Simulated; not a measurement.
## Bands, cutoff and cost in G0W0 for B2O3 (P3_121)

Aim: see how the G0W0 gap of B2O3 (P3_121) on LDA moves with empty bands and screening cutoff, and what each rung costs.

Main program and level: unnamed code; G0W0 on LDA, plane waves, PAW; PAW set soft_1.

**1. The structure**

Symmetry: P3_121, No. 152, trigonal system. The conventional cell has a = 4.336 Å, b = 4.336 Å, c = 8.340 Å, α = 90.00°, β = 90.00°, γ = 120.00°. Nearest to B lie 3 O at 1.36 to 1.38 Å. Nearest to O lie 2 B at 1.37 to 1.38 Å. Nearest to O lie 2 B at 1.36 Å. Farther neighbours and most contacts between anions are not listed.

The cell and positions come from the Crystallography Open Database and are kept as given unless a step says otherwise.

**2. 122 empty bands, screening to 54 eV**

G0W0 replaces the xc potential by the self-energy, built once from these orbitals. Only a window of levels is corrected, while the sums run over the empty bands that the input names. This step takes PAW set soft_1 files.

input.yaml

```yaml
crystal:
  lattice:
    - [4.3358, 0.0, 0.0]
    - [-2.1679, 3.7549129457, 0.0]
    - [0.0, 0.0, 8.3397]
  atoms:
    - { symbol: B, position: [0.3954, 0.2299, 0.2244] }
    - { symbol: B, position: [0.7701, 0.1655, 0.5577333333] }
    - { symbol: B, position: [0.8345, 0.6046, 0.8910666667] }
    - { symbol: B, position: [0.2299, 0.3954, 0.7756] }
    - { symbol: B, position: [0.1655, 0.7701, 0.4422666667] }
    - { symbol: B, position: [0.6046, 0.8345, 0.1089333333] }
    - { symbol: O, position: [0.6009, 0.1477, 0.1282] }
    - { symbol: O, position: [0.8523, 0.4532, 0.4615333333] }
    - { symbol: O, position: [0.5468, 0.3991, 0.7948666667] }
    - { symbol: O, position: [0.1477, 0.6009, 0.8718] }
    - { symbol: O, position: [0.4532, 0.8523, 0.5384666667] }
    - { symbol: O, position: [0.3991, 0.5468, 0.2051333333] }
    - { symbol: O, position: [0.1607, 0.0, 0.3333333333] }
    - { symbol: O, position: [0.0, 0.1607, 0.6666666667] }
    - { symbol: O, position: [0.8393, 0.8393, 0.0] }
kpoints:
  mp_grid: { grid: [6, 6, 2] }
hamiltonian:
  xc: lda
  pseudopotentials: { kind: paw, paw: { folder: soft_1 }, xc_functional: pbe }
scf:
  occupations: { method: fixed }
gw:
  n_empty_bands: 122
  ecut_chi: 54
  qp_bands: [v4, c4]
  qp_kpoints: band_edges
  screening: { model: contour_deformation }
```

Launch:

```sh
$ dft run input.yaml --threads 3 --pin off --max-ram 92160MiB --backend cuda --events-out ev --progress --plain --runs-dir out --devices 1 --max-vram 13GiB
```

Numbers of over 12 decimals in the logs are rounded to 6 here.

The program printed:

```text
GPUs: using 1 of 1 available (devices: 1).
Engine: dft, x86_64-unknown-linux-gnu
Pseudopotentials: kind: paw
Pseudopotential: B, paw, valence charge 3, recommended cutoff 420 eV (normal), soft_1/B.paw
Pseudopotential: O, paw, valence charge 6, recommended cutoff 420 eV (normal), soft_1/O.paw
Functional definition: SPW92
  exchange = slater_x
  correlation = pw_c
device memory: the entry about to start is reckoned to put 2.5 GiB on a device that reports 63.7 GiB free (of which the cap on the GPU budget leaves the run 13.0 GiB)
GPU FFT provider: cuFFT
GPU libraries: cuBLAS 13.8.2, cuFFT 12.4.0, cuSOLVER 12.3.4
Crystal: 15 atoms, lattice volume = 135.775 Å³
Basis set: ecut = 420 eV, 2685 PW (Γ)
Bands: 51, of which v1, the nominal top of the filled ones, is band 36 counted from 1 (35 counted from 0)
Symmetry: 6 space group operations
Space group: P3121 (ITA 152), of the structure as read, at distance tolerance 5.1e-5 Å
k-points: 14 of 72 (time reversal used)
Non-local potential: B, projectors of the file, l = 0: 2, l = 1: 2, l = 2: 1
Non-local potential: O, projectors of the file, l = 0: 2, l = 1: 2, l = 2: 1
PAW form: soft (Blöchl's): semilocal exchange-correlation on the pseudo side does not see the compensation charge
PAW frozen core: B, regenerated for the run's functional, and the local potential with it (the file was generated under x = pbe(κ = 0.804, μ = 0.219515), c = pbe(β = 0.066725))
PAW frozen core: O, regenerated for the run's functional, and the local potential with it (the file was generated under x = pbe(κ = 0.804, μ = 0.219515), c = pbe(β = 0.066725))
PAW one-centre angular grid: B, 110 points (default); XC on 64 Gauss nodes
PAW one-centre angular grid: O, 110 points (default); XC on 64 Gauss nodes
Initial density: superposition of atomic densities (chi_scale 0.1, normalization cell, long waves kept (reshape's long-wave potential 0.01 eV rms))
Initial wavefunctions: pseudopotential atomic-orbital guess
GPU buffer pool allocated for 54000 grid points (all kernels)
GPU transforms: local potential and band sums: pruned to the plane-wave sphere, on 30×30×60
Functional: x = slater, c = lda
SCF iter   1: F=—  HF=-5915.665306 eV  |F-HF|=—  |Δ(HF+E_count)|=         —  Δρ=1.29e-1  dr2=1.81e1  ethr=3.10e-3  ⟨swp⟩=4.9  Hψ=2492  notcnv=0  defer=177
preconditioner: auto → Resta (q_TF=auto, 2.455 Å⁻¹)  ε∞=3.1  [insulator: Δε(μ)=7.498 eV  Ē_g=18.845 eV  n_scr=36 (ndim 8)  ℏωp=27.0 eV  f_vac=0.000  ε∞_Penn≈3.1]
SCF iter   2: F=—  HF=-5910.566761 eV  |F-HF|=—  |Δ(HF+E_count)|=    5.10e0  Δρ=4.81e-2  dr2=1.80e0  ethr=3.10e-3  ⟨swp⟩=2.7  Hψ=1451  notcnv=0  defer=178
SCF iter   3: F=—  HF=-5910.032836 eV  |F-HF|=—  |Δ(HF+E_count)|=   5.34e-1  Δρ=2.03e-2  dr2=4.12e-1  ethr=2.49e-3  ⟨swp⟩=2.4  Hψ=724  notcnv=0  defer=179
SCF iter   4: F=—  HF=-5909.899671 eV  |F-HF|=—  |Δ(HF+E_count)|=   1.33e-1  Δρ=2.76e-3  dr2=4.70e-3  ethr=5.72e-4  ⟨swp⟩=2.6  Hψ=1307  notcnv=0  defer=180
SCF iter   5: F=—  HF=-5909.901189 eV  |F-HF|=—  |Δ(HF+E_count)|=   1.52e-3  Δρ=7.60e-4  dr2=5.86e-4  ethr=6.53e-6  ⟨swp⟩=2.4  Hψ=1091  notcnv=0  defer=180
SCF iter   6: F=—  HF=-5909.901073 eV  |F-HF|=—  |Δ(HF+E_count)|=   1.16e-4  Δρ=2.72e-4  dr2=6.87e-5  ethr=8.14e-7  ⟨swp⟩=2.0  Hψ=1043  notcnv=0  defer=180
SCF iter   7: F=—  HF=-5909.901059 eV  |F-HF|=—  |Δ(HF+E_count)|=   1.42e-5  Δρ=5.45e-5  dr2=2.68e-6  ethr=9.54e-8  ⟨swp⟩=2.0  Hψ=1106  notcnv=0  defer=171
SCF iter   8: F=—  HF=-5909.901059 eV  |F-HF|=—  |Δ(HF+E_count)|=   6.87e-7  Δρ=1.13e-5  dr2=1.47e-7  ethr=3.72e-9  ⟨swp⟩=3.0  Hψ=1142  notcnv=0  defer=171
SCF iter   9: F=-5909.901060 eV  HF=-5909.901060 eV  |F-HF|=1.95e-10  |Δ(HF+E_count)|=   4.06e-8  Δρ=1.14e-6  dr2=1.51e-9  ethr=1.39e-10  ⟨swp⟩=14.6  Hψ=3551  notcnv=0
SCF 1 converged in 9 iterations: F = -5909.901060 eV  dr2 = 1.51e-9
  greatest PAW one-centre occupation: 0.857 electrons in one spin orbital (limit 2), on the O atom at site 14 (counted from 0), in its partial waves of l = 0
device memory: the entry about to start is reckoned to put 3.1 GiB (of the 3.1 GiB reckoned in all, the device holds 0.1 GiB already) on a device that reports 59.2 GiB free (of which the cap on the GPU budget leaves the run 13.0 GiB)
NSCF: frozen V_eff on 14 k-points
the band table was solved once the SCF had ended and its energy, with any forces and stress, was formed, with the checks that follow a solve (3005 applications of the Hamiltonian). They found nothing against the state; the energy, forces and stress were not computed again (output.eigenvalues in the input reference)
device memory: the entry about to start is reckoned to put 4.3 GiB on a device that reports 50.9 GiB free (of which the cap on the GPU budget leaves the run 13.0 GiB)
NSCF: frozen V_eff on 14 k-points
G₀W₀ screening: q 1/14
[... further progress lines ...]
SCF converged after 9 iterations
Free energy (F): -5909.901060 eV
Harris-Foulkes:  -5909.901060 eV  (|F-HF|=1.95e-10)
Internal energy: -5909.901060 eV  (E = F + TS)
E sigma→0 (E₀):  -5909.901060 eV
Fermi energy:    2.345244 eV
--- Per-component energies (eV) ---
  E_band       = -335.452243
  E_kinetic    = 1818.276516
  E_local      = -4042.356225  (includes V_loc(G=0)·N_el)
  E_nonlocal   = 548.769901
  E_hartree    = 1402.795287
  E_xc         = -819.794124
  E_vxc        = -1033.230876  (∫ρ·V_xc dr)
  E_paw        = -1810.376976  (= ΣΔE_a)
  E_vpaw       = -432.511037  (= ΣTr[D̂ρ^β])
  E_aug_tail   = 0.007437  (compensation charges beyond the density's cutoff)
  E_ewald      = -3008.370174
  E_core_change = 1.147299  (= ΣΔE_core)
  E_smearing   = -0.000000  (= −TS)
  E_closure    = -0.000000  (closes the sum)
  Σ components = -5909.901060   (vs F -5909.901060, Δ=0.00e0)
--- Band table (eV; the first three rows and the last of 14) ---
  k-point 0: bands = [... 32 lower, 1.9017, 1.9017, 1.9920, 2.0630, 8.7965, 9.0088, 9.0088, 9.6839, ... 11 higher]
  k-point 1: bands = [... 32 lower, 1.8039, 1.8039, 2.1178, 2.1178, 8.6749, 8.6749, 9.4694, 10.6361, ... 11 higher]
  k-point 2: bands = [... 32 lower, 1.7817, 1.8724, 2.0739, 2.1600, 8.8696, 9.2018, 9.3463, 10.1598, ... 11 higher]
  k-point 13: bands = [... 32 lower, 1.9578, 1.9870, 2.2742, 2.2742, 9.3718, 10.3267, 10.3267, 11.4324, ... 11 higher]
--- G₀W₀: contour deformation, 5 samples at zero and on the imaginary axis and 2 off it, 72 q-points, 122 empty bands' worth ---
  eigenvalues of the whole cell's RPA ε∞ on this k-mesh (on a slab, of 1 + 4πα/V) = 2.7861, 2.8429, 2.8429; static W/v taken at q = 0 is 0.355079
  bands read: the sum over 158 bands ends inside a degenerate multiplet in 2 slots, whose members it reads at an even weight; the widest, k=0: bands 158 to 159 (counted from 1) at 1/2 each
  gw.qp_kpoints: band_edges: 14 of 14 stored k-points solved, in 1 pass; an edge of the gap read off the rows below is read off those points alone
    ik  band        ε_KS         Σx   Σc(E_QP)       V_xc       Z   E_QP_lin       E_QP  E_QP is
     0    33      1.9017   -26.8233     4.8463   -20.8595  0.8011     0.7713     0.7843  root
     0    34      1.9017   -26.8233     4.8463   -20.8595  0.8011     0.7713     0.7843  root
     0    35      1.9920   -26.4450     4.6945   -20.7359  0.8004     0.9666     0.9775  root
     0    36      2.0630   -25.8850     4.4537   -20.4699  0.8027     1.0925     1.1016  root
     0    37      8.7965    -8.7632    -3.7126   -14.6938  0.8376    11.0527    11.0144  root
     0    38      9.0088    -7.6068    -3.9425   -13.7686  0.8401    11.2674    11.2280  root
     0    39      9.0088    -7.6068    -3.9425   -13.7686  0.8401    11.2674    11.2280  root
     0    40      9.6839    -7.6514    -3.8073   -12.9217  0.8585    11.1610    11.1468  root
     1    33      1.8039   -25.7875     4.5423   -20.2223  0.8005     0.7701     0.7810  root
     1    34      1.8039   -25.7875     4.5423   -20.2223  0.8005     0.7701     0.7810  root
     1    35      2.1178   -26.5497     4.7464   -20.7388  0.8015     1.0416     1.0533  root
     1    36      2.1178   -26.5497     4.7464   -20.7388  0.8015     1.0416     1.0533  root
     1    37      8.6749    -7.8606    -3.8392   -13.8852  0.8409    10.8969    10.8602  root
     1    38      8.6749    -7.8606    -3.8392   -13.8852  0.8409    10.8969    10.8602  root
     1    39      9.4694    -8.1108    -3.9763   -14.3825  0.8358    11.8100    11.7648  root
     1    40     10.6361    -8.3535    -3.8204   -13.8247  0.8518    12.3067    12.2868  root
     2    33      1.7817   -26.5509     4.8591   -20.5558  0.7993     0.6318     0.6458  root
     2    34      1.8724   -26.7630     4.8810   -20.7458  0.8000     0.7225     0.7362  root
     2    35      2.0739   -26.4301     4.6625   -20.7635  0.8010     1.0594     1.0699  root
     2    36      2.1600   -26.1361     4.5268   -20.6356  0.8025     1.1769     1.1863  root
     2    37      8.8696    -8.2676    -3.8229   -14.3159  0.8382    11.1343    11.0951  root
     2    38      9.2018    -7.8333    -3.9620   -14.0481  0.8382    11.4965    11.4546  root
     2    39      9.3463    -8.0558    -3.9508   -14.2739  0.8371    11.6567    11.6135  root
     2    40     10.1598    -7.8634    -3.8007   -13.2116  0.8559    11.7238    11.7073  root
[...]
13    33      1.9578   -26.4969     4.7948   -20.6279  0.8006     0.8715     0.8836  root
    13    34      1.9870   -26.4170     4.7188   -20.6504  0.8011     0.9278     0.9393  root
    13    35      2.2742   -26.9826     4.7885   -21.1689  0.8020     1.2383     1.2490  root
    13    36      2.2742   -26.9826     4.7885   -21.1689  0.8020     1.2383     1.2490  root
    13    37      9.3718    -7.7294    -3.9831   -13.9666  0.8375    11.6687    11.6258  root
    13    38     10.3267    -8.0874    -4.2524   -14.7499  0.8291    12.7947    12.7368  root
    13    39     10.3267    -8.0874    -4.2524   -14.7499  0.8291    12.7947    12.7368  root
    13    40     11.4324    -9.0196    -4.3038   -15.7545  0.8225    13.9311    13.8635  root
```

It took 13 s on 1 × NVIDIA H100 80GB HBM3 (shared by 6 runs) with 3 threads of AMD EPYC 7R13 (Zen 3), shared host; peak memory 1.2 GiB; 15 s of CPU time.

The column dr2 measures how far the density is from self-consistency, as an energy; F and HF (Harris–Foulkes) agree once it is small.

Numbers from this step:

```yaml
bands_summed: 158
rpa_eps_infinity_on_this_mesh_eigenvalues: 2.786, 2.843, 2.843
plane_waves_in_the_screening_matrix: 135
q_points_in_the_mesh: 72
g0w0_gap_on_the_mesh: 9.518 eV
k_of_the_valence_top: 0.1667, 0.3333, -0.5
k_of_the_conduction_bottom: 0, 0, -0.5
starting_gap_on_the_mesh: 6.330 eV
z_at_the_valence_top: 0.8024
z_at_the_conduction_bottom: 0.8409
least_direct_g0w0_gap_on_the_computed_points: 9.802 eV
```

The gap on the mesh goes from 6.33 eV to 9.52 eV, a correction of +3.19 eV. Between the two edge states, bare exchange in place of the xc potential would open the gap by 11.79 eV, and correlation takes back 8.60 eV.

**3. 346 empty bands, screening to 108 eV**

Another rung: the empty bands reach about as high as the screening cutoff, so the two stay in balance.

input.yaml: that of step 2 with these lines changed.

```diff
@@ -29,4 +29,4 @@
 gw:
-  n_empty_bands: 122
-  ecut_chi: 54
+  n_empty_bands: 346
+  ecut_chi: 108
   qp_bands: [v4, c4]
```

The program printed:

```text
GPUs: using 1 of 1 available (devices: 1).
[...]
GPU FFT provider: cuFFT
GPU libraries: cuBLAS 13.8.2, cuFFT 12.4.0, cuSOLVER 12.3.4
Crystal: 15 atoms, lattice volume = 135.775 Å³
Basis set: ecut = 420 eV, 2685 PW (Γ)
Bands: 51, of which v1, the nominal top of the filled ones, is band 36 counted from 1 (35 counted from 0)
Symmetry: 6 space group operations
[...]
k-points: 14 of 72 (time reversal used)
[...]
GPU buffer pool allocated for 54000 grid points (all kernels)
[...]
SCF iter   1: F=—  HF=-5915.665306 eV  |F-HF|=—  |Δ(HF+E_count)|=         —  Δρ=1.29e-1  dr2=1.81e1  ethr=3.10e-3  ⟨swp⟩=4.9  Hψ=2492  notcnv=0  defer=177
[...]
SCF iter   9: F=-5909.901060 eV  HF=-5909.901060 eV  |F-HF|=1.95e-10  |Δ(HF+E_count)|=   4.06e-8  Δρ=1.14e-6  dr2=1.51e-9  ethr=1.39e-10  ⟨swp⟩=14.6  Hψ=3551  notcnv=0
SCF 1 converged in 9 iterations: F = -5909.901060 eV  dr2 = 1.51e-9
[...]
NSCF: frozen V_eff on 14 k-points
[...]
G₀W₀ screening: q 1/14
[... further progress lines ...]
SCF converged after 9 iterations
Free energy (F): -5909.901060 eV
[...]
Internal energy: -5909.901060 eV  (E = F + TS)
E sigma→0 (E₀):  -5909.901060 eV
Fermi energy:    2.345244 eV
[...]
--- Band table (eV; the first three rows and the last of 14) ---
  k-point 0: bands = [... 32 lower, 1.9017, 1.9017, 1.9920, 2.0630, 8.7965, 9.0088, 9.0088, 9.6839, ... 11 higher]
  k-point 1: bands = [... 32 lower, 1.8039, 1.8039, 2.1178, 2.1178, 8.6749, 8.6749, 9.4694, 10.6361, ... 11 higher]
  k-point 2: bands = [... 32 lower, 1.7817, 1.8724, 2.0739, 2.1600, 8.8696, 9.2018, 9.3463, 10.1598, ... 11 higher]
  k-point 13: bands = [... 32 lower, 1.9578, 1.9870, 2.2742, 2.2742, 9.3718, 10.3267, 10.3267, 11.4324, ... 11 higher]
[...]
0    33      1.9017   -26.8233     4.6514   -20.8595  0.7931     0.5717     0.5894  root
     0    34      1.9017   -26.8233     4.6514   -20.8595  0.7931     0.5717     0.5894  root
     0    35      1.9920   -26.4450     4.4854   -20.7359  0.7920     0.7526     0.7683  root
     0    36      2.0630   -25.8850     4.2357   -20.4699  0.7933     0.8698     0.8835  root
     0    37      8.7965    -8.7632    -4.1127   -14.6938  0.8307    10.6391    10.6144  root
     0    38      9.0088    -7.6068    -4.3480   -13.7686  0.8338    10.8478    10.8225  root
     0    39      9.0088    -7.6068    -4.3480   -13.7686  0.8338    10.8478    10.8225  root
     0    40      9.6839    -7.6514    -3.9380   -12.9217  0.8540    11.0275    11.0161  root
[...]
13    37      9.3718    -7.7294    -4.3901   -13.9666  0.8308    11.2466    11.2188  root
    13    38     10.3267    -8.0874    -4.6853   -14.7499  0.8215    12.3411    12.3038  root
    13    39     10.3267    -8.0874    -4.6853   -14.7499  0.8215    12.3411    12.3038  root
    13    40     11.4324    -9.0196    -4.6911   -15.7545  0.8140    13.5219    13.4762  root
```

The job ended after 25 s (1 × NVIDIA H100 80GB HBM3 (shared by 6 runs) with 3 threads; peak memory 1.7 GiB).

Numbers from this step:

```yaml
bands_summed: 382
rpa_eps_infinity_on_this_mesh_eigenvalues: 2.778, 2.838, 2.838
plane_waves_in_the_screening_matrix: 339
q_points_in_the_mesh: 72
g0w0_gap_on_the_mesh: 9.328 eV
k_of_the_valence_top: 0.1667, 0.3333, -0.5
k_of_the_conduction_bottom: 0, 0, -0.5
starting_gap_on_the_mesh: 6.330 eV
z_at_the_valence_top: 0.7936
z_at_the_conduction_bottom: 0.8346
least_direct_g0w0_gap_on_the_computed_points: 9.599 eV
```

Against the run with 6×6×2 mesh, 122 empty bands, screening to 54 eV, PAW set soft_1 files, the gap moves by −0.19 eV.

**4. 744 empty bands, screening to 180 eV**

input.yaml: that of step 3 with these lines changed.

```diff
@@ -29,4 +29,4 @@
 gw:
-  n_empty_bands: 346
-  ecut_chi: 108
+  n_empty_bands: 744
+  ecut_chi: 180.0
   qp_bands: [v4, c4]
```

The program printed:

```text
GPUs: using 1 of 1 available (devices: 1).
[...]
GPU FFT provider: cuFFT
GPU libraries: cuBLAS 13.8.2, cuFFT 12.4.0, cuSOLVER 12.3.4
Crystal: 15 atoms, lattice volume = 135.775 Å³
Basis set: ecut = 420 eV, 2685 PW (Γ)
Bands: 51, of which v1, the nominal top of the filled ones, is band 36 counted from 1 (35 counted from 0)
Symmetry: 6 space group operations
[...]
k-points: 14 of 72 (time reversal used)
[...]
0    40      9.6839    -7.6514    -4.0113   -12.9217  0.8517    10.9529    10.9429  root
[...]
13    37      9.3718    -7.7294    -4.5472   -13.9666  0.8290    11.0848    11.0618  root
    13    38     10.3267    -8.0874    -4.8584   -14.7499  0.8193    12.1615    12.1308  root
    13    39     10.3267    -8.0874    -4.8584   -14.7499  0.8193    12.1615    12.1308  root
    13    40     11.4324    -9.0196    -4.8798   -15.7545  0.8113    13.3245    13.2875  root
[key lines of the parts left out:]
SCF converged after 9 iterations
Free energy (F): -5909.901060 eV
Fermi energy:    2.345244 eV
```

The job ended after 87 s (1 × NVIDIA H100 80GB HBM3 (shared by 6 runs) with 3 threads; peak memory 3 GiB; 2.4 min of CPU time).

Numbers from this step:

- bands summed: 780
- RPA ε∞ on this mesh (eigenvalues): 2.760, 2.820, 2.820
- plane waves in the screening matrix: 739
- G0W0 gap on the mesh: 9.432 eV
- k of the valence top: 0.1667, 0.3333, -0.5
- k of the conduction bottom: 0, 0, -0.5
- starting gap on the mesh: 6.330 eV
- least direct G0W0 gap on the computed points: 9.694 eV

Against the run with 6×6×2 mesh, 346 empty bands, screening to 108 eV, PAW set soft_1 files, the gap moves by +0.10 eV.

(Part 1 of 2 ends here.)

[Paths, hosts, dates, memory and timing lines, banners, echoed tables and standing remarks are left out of the program output.]

[Logs are printed without paths, hosts, clocks, repeated set-up lines and the standing remarks that a program may print on its own settings, such as how far it seeks lower states.]

[Runs of the session that timed out or met a known fault of the program may be left out.]

[Cells called generated may have been cut or substituted from an entry of the Crystallography Open Database or the Materials Project.]

[Hosts, paths, dates, database ids (printed as entryN), source tags and the programs' standing remarks are cut or masked in the printed files.]
